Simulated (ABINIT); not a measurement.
An input for ABINIT 10.8.3 (PbI2 (P-3m1)):

```
acell 3*1.0 Angstrom
rprim 
  4.554999999978 0.000000000005 0.000000000000
  -2.277499999993 3.944745714217 0.000000000000
  0.000000000000 0.000000000000 6.977000000000
ntypat 2
znucl 82 53
natom 3
typat 1 2 2
xred 
  0.000000000000 0.000000000000 0.000000000000
  0.333333333333 0.666666666667 0.265000000000
  0.666666666667 0.333333333333 0.735000000000
pp_dirpath "pseudos"
pseudos "Pb.upf, I.upf"
ecut 31
nspinor 2
ngkpt 3 3 2
nshiftk 1
shiftk 0 0 0
kptopt 1
chksymbreak 0
istwfk *1
occopt 1
irdwfk 1
optdriver 4
nband 198
gwcalctyp 0
ecutsigx 31
symsigma 0
nkptgw 2
kptgw 
  0.0000000000 0.0000000000 0.5000000000
  0.0000000000 0.0000000000 0.0000000000
bdgw 
  25 32
  25 32
ecuteps 3.6
irdscr 1
ppmodel 1
indata_prefix "in"
outdata_prefix "out"
tmpdata_prefix "tmp"
```

```sh
OMP_NUM_THREADS=1 mpirun -n 4 abinit run.abi > log
```

Question: Estimate wall time and host memory on 4 MPI ranks of Arm Neoverse V1, shared host.

It took 2.2 min; on shared hardware allow 67 s to 4.5 min. Peak host memory was 1.8 GiB.

[Paths, hosts, dates, memory and timing lines, banners, echoed tables and standing remarks are left out of the program output.]

[Logs are printed without paths, hosts, clocks, repeated set-up lines and the standing remarks that a program may print on its own settings, such as how far it seeks lower states.]

[Runs of the session that timed out or met a known fault of the program may be left out.]

[Hosts, paths, dates, database ids (printed as entryN), source tags and the programs' standing remarks are cut or masked in the printed files.]

[G0W0 gaps are taken among the corrected bands and points alone; a level outside them can change the order at an edge.]

[Where the unnamed code stands beside ABINIT at settings called matched, ABINIT's density can come from a denser mesh and the files from another edition; pairs whose starting gaps differed by over 0.03 eV were left out, so agreement reads better than it is.]
